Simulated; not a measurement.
## LiF (Fm-3m): V_F, q = 0

Aim: the structure, spin and electronic states of V_F in LiF (Fm-3m) with charge 0. The model is a cell of 54 host atoms with 1 F taken out.

Method: plane-wave PAW DFT, PBEsol and HSE06; relaxation and single points of a defect supercell.

This is a report of a sequence of runs, with most program output left out.

### Step 1. Set-up

The cell holds 53 atoms: 27 Li and 26 F. Its edges and angles: a = 8.499 Å, b = 8.499 Å, c = 8.499 Å, α = 60.0°, β = 60.0°, γ = 60.0°. It derives from LiF (space group Fm-3m). Nearest the centre at fractional (0.500, 0.500, 0.500): Li28 at 2.00 Å, Li32 at 2.00 Å, Li44 at 2.00 Å, Li34 at 2.00 Å, Li50 at 2.00 Å, Li46 at 2.00 Å, F12 at 2.83 Å, F16 at 2.83 Å.

Coordinates:

```xyz
53
Lattice="0.0000 6.0099 6.0099 6.0099 0.0000 6.0099 6.0099 6.0099 0.0000" Properties=species:S:1:pos:R:3 pbc="T T T"
Li    0.0000    0.0000    0.0000
F     2.0033    2.0033    2.0033
Li    2.0033    2.0033    0.0000
F     4.0066    4.0066    2.0033
Li    4.0066    4.0066    0.0000
F     6.0099    6.0099    2.0033
Li    2.0033    0.0000    2.0033
F     4.0066    2.0033    4.0066
Li    4.0066    2.0033    2.0033
F     6.0099    4.0066    4.0066
Li    6.0099    4.0066    2.0033
F     8.0132    6.0099    4.0066
Li    4.0066    0.0000    4.0066
F     6.0099    2.0033    6.0099
Li    6.0099    2.0033    4.0066
F     8.0132    4.0066    6.0099
Li    8.0132    4.0066    4.0066
F    10.0165    6.0099    6.0099
Li    0.0000    2.0033    2.0033
F     2.0033    4.0066    4.0066
Li    2.0033    4.0066    2.0033
F     4.0066    6.0099    4.0066
Li    4.0066    6.0099    2.0033
F     6.0099    8.0132    4.0066
Li    2.0033    2.0033    4.0066
F     4.0066    4.0066    6.0099
Li    4.0066    4.0066    4.0066
Li    6.0099    6.0099    4.0066
F     8.0132    8.0132    6.0099
Li    4.0066    2.0033    6.0099
F     6.0099    4.0066    8.0132
Li    6.0099    4.0066    6.0099
F     8.0132    6.0099    8.0132
Li    8.0132    6.0099    6.0099
F    10.0165    8.0132    8.0132
Li    0.0000    4.0066    4.0066
F     2.0033    6.0099    6.0099
Li    2.0033    6.0099    4.0066
F     4.0066    8.0132    6.0099
Li    4.0066    8.0132    4.0066
F     6.0099   10.0165    6.0099
Li    2.0033    4.0066    6.0099
F     4.0066    6.0099    8.0132
Li    4.0066    6.0099    6.0099
F     6.0099    8.0132    8.0132
Li    6.0099    8.0132    6.0099
F     8.0132   10.0165    8.0132
Li    4.0066    4.0066    8.0132
F     6.0099    6.0099   10.0165
Li    6.0099    6.0099    8.0132
F     8.0132    8.0132   10.0165
Li    8.0132    8.0132    8.0132
F    10.0165   10.0165   10.0165
```

The host's dielectric constants go in as inputs: 2.09 for the electrons alone, 9.46 with the ions, from a response run on this crystal (DFPT, PBEsol) at that run's own cell.

The cell's shortest repeat is 8.5 Å.

Spin is on, and the cell's moment is fixed at 1 μB.

### Step 2. Geometry, PBEsol

Each atom starts 0.05 Å or so off its site in a random direction: a symmetric start keeps its symmetry, and would miss off-centre moves and Jahn–Teller distortions. Forces are taken at one point at (¼, ¼, ¼). The electron count is odd, so at least one spin is unpaired; this run locks the moment at 1 μB.

File q0_M1.relax/input.yaml:

```yaml
crystal:
  lattice:
    - [0.0, 2.00329385, 2.00329385]
    - [2.00329385, 0.0, 2.00329385]
    - [2.00329385, 2.00329385, 0.0]
  atoms:
    - { symbol: Li, position: [0.0, 0.0, 0.0] }
    - { symbol: F, position: [0.5, 0.5, 0.5] }
  supercell: [3, 3, 3]
  defects: [{ vacancy: 27 }]
basis:
  ecutwfc: 420
  xc_grid: 2
hamiltonian:
  xc: pbesol
  pseudopotentials: { kind: paw, paw: { folder: soft_1 }, xc_functional: pbe }
kpoints:
  mp_grid: { grid: [1, 1, 1], shift: [0.25, 0.25, 0.25] }
magnetization:
  spin_polarized: true
  initial_magnetization: 1
  spin_locking: { lock_magnetization: hard }
scf:
  occupations: { method: fixed }
  max_iter: 60
output:
  forces: true
  charged_corrections:
    epsilon: 2.09
    static_epsilon: 9.46
    defect_position: [0.5, 0.5, 0.5]
relax:
  f_tol: 0.02
  max_steps: 60
  random_displacement: { amplitude: 0.05, seed: 1403 }
checkpoint:
  write: "../q0_M1.relax.run"
  compress: false
  write_wavefunctions: true
  write_every: 100000
```

Started as:

```
$ dft run input.yaml --threads 4 --pin off --max-ram 14131MiB --backend cpu --events-out ev --progress --plain --runs-dir out
```

Wall time 32 s (4 threads of Arm Neoverse V1, shared host); peak memory 1.2 GiB; 2 min of CPU time.

The steps of the relaxation:

```
step  energy less that of the first step (eV)  largest force component (eV/Å)
   1                                   0.0000                          0.4225
   2                                  -0.1936                          0.2661
   3                                  -0.3573                          0.0127
   4                                  -0.3573                          0.0127
```

The atoms that moved most (Å, from the sites as typed, ahead of the random displacement, the mean shift of all atoms taken out):

```
atom      dx      dy      dz  length
Li32  -0.001  -0.046  -0.001   0.046
Li50  -0.004   0.001   0.045   0.045
Li34   0.044  -0.001   0.000   0.044
Li28  -0.001   0.001  -0.044   0.044
Li46  -0.001   0.044   0.000   0.044
Li44  -0.042   0.000  -0.001   0.042
 F45   0.001   0.008   0.008   0.011
 F22  -0.007   0.001  -0.008   0.010
```

The largest force component ends at 0.0127 eV/Å, within the tolerance of 0.02 eV/Å. The energy fell by 0.36 eV, counted from the randomly displaced start.

The atoms nearest to the centre after the run:

```
atom  distance (Å)
Li34         2.045
Li28         2.046
Li46         2.047
Li44         2.048
Li50         2.049
Li32         2.050
 F12         2.837
 F33         2.839
 F29         2.840
 F10         2.840
 F24         2.840
 F16         2.841
 F39         2.842
 F26         2.843
 F31         2.844
 F22         2.845
```

### Step 3. Geometry, HSE06

A change of functional changes the forces, most of all where a carrier localises, so the structure is relaxed again under HSE06.

The sampling is now the zone centre alone.

File q0_M1.hrelax/input.yaml:

```yaml
crystal:
  checkpoint: "../q0_M1.relax.run"
  host: checkpoint
basis:
  ecutwfc: 420
  xc_grid: 2
hamiltonian:
  xc: hse06
  pseudopotentials: { kind: paw, paw: { folder: soft_1 } }
kpoints:
  mp_grid: { grid: [1, 1, 1] }
magnetization:
  spin_polarized: true
  initial_magnetization: 1
  spin_locking: { lock_magnetization: hard }
scf:
  occupations: { method: fixed }
  max_iter: 60
output:
  forces: true
  charged_corrections:
    epsilon: 2.09
    static_epsilon: 9.46
    defect_position: [0.5, 0.5, 0.5]
relax:
  f_tol: 0.03
  max_steps: 40
  escape_saddle: false
checkpoint:
  read: "../q0_M1.relax.run"
  write: "../q0_M1.hrelax.run"
  compress: false
  write_wavefunctions: true
  write_every: 100000
```

Elapsed: 65 s, on 4 threads; peak memory 1.2 GiB; 4 min of CPU time.

Hardly anything moved in the relaxation; the energy changed by under 0.2 meV an atom.

The largest force component ends at 0.0231 eV/Å, within the tolerance of 0.03 eV/Å.

### Step 4. Levels and charges at this geometry

Exact exchange opens the gap and lessens the self-interaction that spreads bound carriers; this run is a single point that starts from the saved hybrid relaxation. This run also reports how far each state near the gap is spread, and the spin density at the nuclei.

File q0_M1.hyb/input.yaml:

```yaml
crystal:
  checkpoint: "../q0_M1.hrelax.run"
  host: checkpoint
basis:
  ecutwfc: 420
  xc_grid: 2
hamiltonian:
  xc: hse06
  pseudopotentials: { kind: paw, paw: { folder: soft_1 } }
kpoints:
  mp_grid: { grid: [1, 1, 1] }
magnetization:
  spin_polarized: true
  initial_magnetization: 1
  spin_locking: { lock_magnetization: hard }
scf:
  occupations: { method: fixed }
  max_iter: 60
output:
  forces: true
  charged_corrections:
    epsilon: 2.09
    static_epsilon: 9.46
    defect_position: [0.5, 0.5, 0.5]
  eigenvalues: true
  eigenstates: { localisation: true }
  populations: true
  efg: {}
  write_density: true
  write_potential: true
  volumetric_format: npy
checkpoint:
  read: "../q0_M1.hrelax.run"
  write: "../q0_M1.hyb.run"
  compress: false
  write_wavefunctions: false
  write_every: 100000
```

Run time: 58 s. Hardware: 4 threads; peak memory 1.1 GiB; 3.6 min of CPU time.

Under HSE06 at the zone centre alone the largest force component on this structure is 0.02 eV/Å.

States next to the filling edge at the first k-point, on the run's own zero (eigenstates.tsv). The participation number counts the atoms that a state is spread over, of 53; bands count from 0.

```
spin  band  energy (eV)  occupation  participation  largest share on  share
down   125       -0.975        1.00           17.1               F26   0.09
down   126       -0.975        1.00           15.9               F33   0.09
down   127       -0.975        1.00           17.5               F16   0.09
down   128       -0.838        1.00           26.6                F2   0.05
down   129       -0.838        1.00           26.8                F8   0.05
down   130       -0.837        1.00           26.7               F20   0.05
down   131        8.651        0.00           10.8              Li44   0.12
down   132       11.086        0.00           47.8               Li1   0.04
down   133       12.188        0.00           38.0              Li32   0.05
down   134       12.190        0.00           39.7              Li50   0.04
down   135       12.191        0.00           38.6              Li44   0.05
  up   126       -0.988        1.00           14.5                F8   0.12
  up   127       -0.987        1.00           14.2               F35   0.14
  up   128       -0.843        1.00           26.2                F2   0.05
  up   129       -0.843        1.00           26.5                F8   0.05
  up   130       -0.843        1.00           26.3               F20   0.05
  up   131        6.121        1.00            9.2              Li44   0.13
  up   132       11.017        0.00           49.0               Li1   0.03
  up   133       11.951        0.00           27.0              Li32   0.08
  up   134       11.953        0.00           27.1              Li50   0.08
  up   135       11.954        0.00           25.7              Li34   0.10
  up   136       12.375        0.00           33.8               F20   0.05
```

Under HSE06 at the zone centre alone, the highest filled state is spin up, spread over 9 of 53 atoms, and the lowest empty one, 2.53 eV above it, is spin down, spread over 11 of 53 atoms.

Löwdin populations of the atoms near the centre, and their excess over far atoms of the same element, which can also hold differences between inequivalent host sites (the log counts sites from 0):

```
atom  distance from the centre (Å)  electrons  excess
Li34                          2.04      2.288   0.077
Li28                          2.05      2.288   0.077
Li46                          2.05      2.288   0.077
Li44                          2.05      2.288   0.078
Li50                          2.05      2.288   0.077
Li32                          2.05      2.288   0.077
 F12                          2.84      7.745   0.001
 F33                          2.84      7.745   0.001
```

The largest moments in the atoms' spheres: Li44 0.02, Li46 0.02, Li50 0.02, Li28 0.02, Li34 0.02, Li32 0.02 μB.

Contact couplings A = (2/3) μ0 ge μB gN μN ρs / (2S h), for each element's most abundant magnetic isotope:

```
atom  isotope  distance from the centre (Å)  contact spin density (e/Å³)  A (MHz)
 F39      19F                          2.84                        0.243    151.6
 F33      19F                          2.84                        0.243    151.3
 F26      19F                          2.84                        0.243    151.2
 F12      19F                          2.84                        0.242    151.0
 F31      19F                          2.84                        0.242    151.0
 F24      19F                          2.84                        0.242    150.9
 F43      19F                          2.85                        0.242    150.8
 F10      19F                          2.84                        0.242    150.7
 F29      19F                          2.84                        0.242    150.7
 F16      19F                          2.84                        0.241    150.4
```

Spin density in the ac plane at fractional y = 0.500, through the centre, with atoms of F within 0.45 Å of it.

Values in e/Å³, 13 rows by 16 columns, each cell a mean:
```
0.002 0.002 0.001 0.000 0.000 0.000 0.000 0.002 0.002 0.001 0.000 0.000 0.000 0.000 0.000 0.001
0.001 0.002 0.003 0.003 0.000 0.000 0.000 0.004 0.004 0.001 0.000 0.000 0.000 0.000 0.000 0.000
0.000 0.000 0.006 0.020 0.001 0.002 0.001 0.008 0.018 0.001 0.000 0.000 0.000 0.000 0.000 0.000
0.000 0.000 0.000 0.001 0.003 0.012 0.017 0.012 0.004 0.001 0.000 0.000 0.000 0.000 0.000 0.000
0.000 0.000 0.000 0.002 0.012 0.031 0.048 0.050 0.035 0.015 0.004 0.000 0.000 0.000 0.000 0.000
0.001 0.001 0.003 0.003 0.010 0.037 0.068 0.084 0.076 0.050 0.019 0.002 0.004 0.002 0.001 0.001
0.002 0.002 0.006 0.020 0.003 0.023 0.058 0.087 0.094 0.077 0.042 0.011 0.008 0.018 0.003 0.002
0.001 0.001 0.000 0.001 0.000 0.006 0.028 0.056 0.075 0.072 0.049 0.021 0.003 0.001 0.000 0.001
0.000 0.000 0.000 0.000 0.000 0.001 0.005 0.017 0.032 0.040 0.032 0.015 0.004 0.000 0.000 0.000
0.000 0.000 0.000 0.000 0.000 0.000 0.000 0.003 0.004 0.009 0.009 0.004 0.002 0.002 0.000 0.000
0.000 0.000 0.000 0.000 0.000 0.000 0.000 0.009 0.019 0.001 0.001 0.000 0.010 0.018 0.000 0.000
0.001 0.000 0.000 0.000 0.000 0.000 0.001 0.002 0.002 0.000 0.000 0.000 0.000 0.001 0.003 0.001
0.001 0.001 0.000 0.000 0.000 0.000 0.001 0.002 0.002 0.001 0.000 0.000 0.000 0.000 0.001 0.002
```
Columns run along a (8.5 Å), rows up along c (8.5 Å). Atoms in or near the plane, at fractional coordinates: F at (0.17, 0.17), F at (0.17, 0.50), F at (0.17, 0.83), F at (0.50, 0.17), F at (0.50, 0.83), F at (0.83, 0.17), F at (0.83, 0.50), F at (0.83, 0.83).

Electrostatic potential energy in the ac plane at fractional y = 0.500, through the centre, with atoms of F within 0.45 Å of it. With pseudopotentials it is smooth inside the atoms' cores, unlike the true potential.

Ten even steps from '_' (-39 eV) to '@' (9 eV), each cell a mean:
```
@@@@@@@@@@@@@@@@@@@@@@@@@@@@@@@@@@@@@@@@@@@@@@@@
@@@@##**%%@@@@@@@@@@##**%%@@@@@@@@@@##**%%@@@@@@
@@@@==..::##@@@@@@@@==..::##@@@@@@@@==..--##@@@@
@@@@==____--%%@@@@@@==____::%%@@@@@@++____--%%@@
@@@@%%::__..##@@@@@@%%::__..**@@@@@@%%::__..**@@
@@@@@@%%++==%%@@@@@@@@%%++==##@@@@@@@@%%++==##@@
@@@@@@@@@@@@@@@@@@@@@@@@@@@@@@@@@@@@@@@@@@@@@@@@
@@@@@@@@@@@@@@@@@@@@@@@@@@@@@@@@@@@@@@@@@@@@@@@@
@@@@@@@@@@@@@@@@@@@@@@@@@@@@@@@@@@@@@@@@@@@@@@@@
@@@@####%%@@@@@@@@@@@@@@@@@@@@@@@@@@%%##%%@@@@@@
@@@@==..::##@@@@@@@@@@@@@@@@@@@@@@@@==..::##@@@@
@@@@==____--%%@@@@@@@@@@@@@@@@@@@@@@++____::%%@@
@@@@%%::__..##@@@@@@@@@@@@@@@@@@@@@@%%::__..**@@
@@@@@@%%====##@@@@@@@@@@@@@@@@@@@@@@@@%%====##@@
@@@@@@@@@@@@@@@@@@@@@@@@@@@@@@@@@@@@@@@@@@@@@@@@
@@@@@@@@@@@@@@@@@@@@@@@@@@@@@@@@@@@@@@@@@@@@@@@@
@@@@@@@@@@@@@@@@@@@@@@@@@@@@@@@@@@@@@@@@@@@@@@@@
@@@@####%%@@@@@@@@@@####%%@@@@@@@@@@%%##%%@@@@@@
@@@@==..::##@@@@@@@@==..--##@@@@@@@@==..--##@@@@
@@@@++____::%%@@@@@@==____::%%@@@@@@++____::%%@@
@@@@%%--__..**@@@@@@%%::__..##@@@@@@%%::__..**@@
@@@@@@%%====##@@@@@@@@%%====##@@@@@@@@%%====##@@
@@@@@@@@@@@@@@@@@@@@@@@@@@@@@@@@@@@@@@@@@@@@@@@@
@@@@@@@@@@@@@@@@@@@@@@@@@@@@@@@@@@@@@@@@@@@@@@@@
```
Columns run along a (8.5 Å; values clipped at the 3rd and 97th percentile), rows up along c (8.5 Å). Atoms in or near the plane, at fractional coordinates: F at (0.17, 0.17), F at (0.17, 0.50), F at (0.17, 0.83), F at (0.50, 0.17), F at (0.50, 0.83), F at (0.83, 0.17), F at (0.83, 0.50), F at (0.83, 0.83).

Valence density in the ac plane at fractional y = 0.500, through the centre, with atoms of F within 0.45 Å of it. It is the smooth field of the valence electrons, not physical close to the nuclei.

Ten even steps from '_' (0 e/Å³) to '@' (12 e/Å³), each cell a mean:
```
________________________________________________
______..______________..______________..________
____::==--__________::==--..________::++--..____
____::##@@--________::##@@--________..##@@--____
______--##==..________--##++..________--##++..__
________..::____________..::____________..::____
________________________________________________
________________________________________________
________________________________________________
______..______________________________..________
____::++--__________________________..++--..____
____::##@@--________________________..##@@==____
______--##==..________________________--##++..__
________::::____________________________::::____
________________________________________________
________________________________________________
________________________________________________
______..______________..______________..________
____::==--__________::==--__________..==--______
____::##@@--________::##@@--________..##@@--____
______--##==..________--##++..________--##++..__
________::::____________::::____________::::____
________________________________________________
________________________________________________
```
Columns run along a (8.5 Å), rows up along c (8.5 Å). Atoms in or near the plane, at fractional coordinates: F at (0.17, 0.17), F at (0.17, 0.50), F at (0.17, 0.83), F at (0.50, 0.17), F at (0.50, 0.83), F at (0.83, 0.17), F at (0.83, 0.50), F at (0.83, 0.83).

### Step 5. Single point on the relaxed structure

Exact exchange opens the gap and lessens the self-interaction that spreads bound carriers; this run is a single point that starts from the saved hybrid relaxation.

The sampling is now one point at (¼, ¼, ¼).

File q0_M1.hybq/input.yaml:

```yaml
crystal:
  checkpoint: "../q0_M1.hrelax.run"
  host: checkpoint
basis:
  ecutwfc: 420
  xc_grid: 2
hamiltonian:
  xc: hse06
  pseudopotentials: { kind: paw, paw: { folder: soft_1 } }
kpoints:
  mp_grid: { grid: [1, 1, 1], shift: [0.25, 0.25, 0.25] }
magnetization:
  spin_polarized: true
  initial_magnetization: 1
  spin_locking: { lock_magnetization: hard }
scf:
  occupations: { method: fixed }
  max_iter: 60
output:
  forces: true
  charged_corrections:
    epsilon: 2.09
    static_epsilon: 9.46
    defect_position: [0.5, 0.5, 0.5]
  eigenvalues: true
checkpoint:
  read: "../q0_M1.hrelax.run"
  write: "../q0_M1.hybq.run"
  compress: false
  write_wavefunctions: false
  write_every: 100000
```

Wall time 2.9 min (4 threads); peak memory 1.9 GiB; 11 min of CPU time.

Under HSE06 at one point at (¼, ¼, ¼) the largest force component on this structure is 0.01 eV/Å. Filled and empty levels lie 2.57 eV apart, against 1.76 eV under PBEsol at the same k-points.

The largest moments in the atoms' spheres: Li44 0.02, Li46 0.02, Li50 0.02, Li28 0.02, Li34 0.02, Li32 0.02 μB.

From the caveats of place-levels on the HSE06 run of this state at one point at (¼, ¼, ¼), each cut to its opening words:

- charge 0 (1 μB): its alignment with the host at atomic sites is doubtful: the cell is too small to show whether the defect's potential has decayed: take a larger one
- charge 0 (1 μB): flagged: stability check not made

### Step 6. Summary of results

| Property | Result |
| --- | --- |
| charge | 0 |
| total moment | 1.00 μB, locked in the input |
| energy gained in the first finished relaxation of this state as set up | 0.36 eV, from the randomly displaced start |
| largest displacement from the ideal sites (PBEsol) | 0.05 Å |
| atoms nearest to the centre (PBEsol) | Li 2.04, Li 2.05, Li 2.05, Li 2.05, Li 2.05, Li 2.05 Å |
| highest filled state at the first k-point | spin up, spread over 9 of 53 atoms |
| lowest empty state at the first k-point | 2.53 eV above it, spin down, spread over 11 of 53 atoms |
| largest moment in an atom's sphere | 0.02 μB on Li44, 2.0 Å from the centre; 5 others come within a tenth of that |
| largest contact hyperfine coupling | 152 MHz (19F, F39) |
| largest moment in an atom's sphere | 0.02 μB on Li44, 2.0 Å from the centre; 5 others come within a tenth of that |

What this shows: At charge 0 the cell relaxes by 0.36 eV from its start (a figure that depends in part on that start) in its first finished relaxation; after the last one (PBEsol) atoms stand up to 0.05 Å from the ideal sites; at the first k-point the highest filled state is spread over 9 of 53 atoms and the lowest empty one lies 2.53 eV above it. place-levels (HSE06) holds charge 0 at 1 μB, and puts (+1/0) at 7.62 eV and (0/−1) at 9.15 eV above the valence top, with a gap of 11.55 eV. The energy fell by 0.357 eV from the randomly displaced start; against the sites as typed, Li32 ends farthest off, by 0.05 Å, once the mean shift is taken out. The forces under HSE06 were under the tolerance (0.03 eV/Å) from the start, so no atom moved. Keep in mind: one k-point off the zone centre stands for the whole zone; the images are only 8.5 Å apart.

[Logs are printed without paths, hosts, clocks, repeated set-up lines and the standing remarks that a program may print on its own settings, such as how far it seeks lower states.]

[Hosts, paths, dates, database ids (printed as entryN), source tags and the programs' standing remarks are cut or masked in the printed files.]

[A defect's name tells the site on which it was built; relaxed atoms can leave that site.]

[For some hosts the program warned that the k-mesh of the response run may be too coarse for force constants and the static dielectric constant; such warnings are not shown here.]
